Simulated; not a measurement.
## Ga2Pt (Fm-3m): heat capacity C_V against temperature, fitted and tested on a withheld row

The database entry behind the starting cell differs from later determinations by our own check (0.1 to 0.3 % short, probably kX units), so it need not match the best structure at ambient conditions.

System: Ga2Pt (Fm-3m), 2 Ga and 1 Pt in the cell. Cell as run: a = 4.185, b = 4.185, c = 4.185 Å, angles 60.0, 60.0, 60.0°, 3 atoms. From the study “Ga2Pt (Fm-3m): from the cell to its phonons”.

Method: DFT PBEsol, scalar-relativistic, plane waves, PAW; PAW set soft_1. Settings shared by all rows: cutoff 420 eV, 12×12×12 k-mesh, 4×4×4 q-mesh, Methfessel-Paxton occupations, smearing width 0.2 eV, PAW set soft 1. The program's warnings: phonon interpolation lacks quadrupole term. Spin-orbit coupling is left out, which can matter for the heavy elements here. These are harmonic frequencies at zero temperature: anharmonic shifts, linewidths and thermal expansion are left out.

Harmonic thermodynamic functions per atom, from the density of states. Interpolated from a 4×4×4 q mesh.

Results; the value marked ? is withheld:

| temperature (K) | heat capacity C_V (J/mol-atom/K) |
| --- | --- |
| 0 | 0.00 |
| 50 | 9.50 |
| 100 | 18.14 |
| 200 | 22.88 |
| 300 | 23.99 |
| 400 | ? |
| 500 | 24.59 |
| 600 | 24.70 |
| 700 | 24.76 |
| 800 | 24.80 |
| 900 | 24.83 |
| 1000 | 24.85 |

Q: Fit the rows given and predict the heat capacity C_V at temperature = 400 K.

**Law.** At high temperature the harmonic heat capacity approaches 3R as C_V = 3R (1 − Θ²/20T² + b/T⁴), a parabola in 1/T², with Θ the second-moment Debye temperature. Only rows above 0.85 × 3R are used. In symbols, C_V = c0 + c1 w + c2 w², w = 10⁴/T², with heat capacity C_V in J/mol-atom/K.

**Fit.** Least squares on 8 rows gives c0 = 24.938, c1 = -8.7643 and c2 = 2.1272.

| temperature (K) | w | computed | fit | computed − fit |
| --- | --- | --- | --- | --- |
| 200 | 0.25 | 22.88 | 22.880 | 0.000 |
| 300 | 0.11111 | 23.99 | 23.990 | 0.000 |
| 500 | 0.04 | 24.59 | 24.591 | -0.001 |
| 600 | 0.027778 | 24.70 | 24.696 | 0.004 |
| 700 | 0.020408 | 24.76 | 24.760 | 0.000 |
| 800 | 0.015625 | 24.80 | 24.802 | -0.002 |
| 900 | 0.012346 | 24.83 | 24.830 | 0.000 |
| 1000 | 0.01 | 24.85 | 24.851 | -0.001 |

The intercept, 24.94, stands against 3R = 24.94 J/(mol K). From the linear term, Θ = √(−20 × 10⁴ c1 / c0) = 265 K.

**Prediction.** At temperature = 400 K, w = 0.0625, so the law predicts 24.399 J/mol-atom/K. The computed value is 24.40 J/mol-atom/K, within one unit of its last digit of the prediction. The row lies between fitted rows, so this is an interpolation. The miss is of the size of the rounding of the printed values.

Cost of the run (DFPT phonons, PBEsol, Ga2Pt, 3 atoms, k-mesh 12×12×12, cutoff 420 eV, q-mesh 4×4×4): 4.7 min of wall time on 4 threads of Intel Xeon 6975P-C (Granite Rapids), shared host.

[Hosts, paths, dates, database ids (printed as entryN), source tags and the programs' standing remarks are cut or masked in the printed files.]
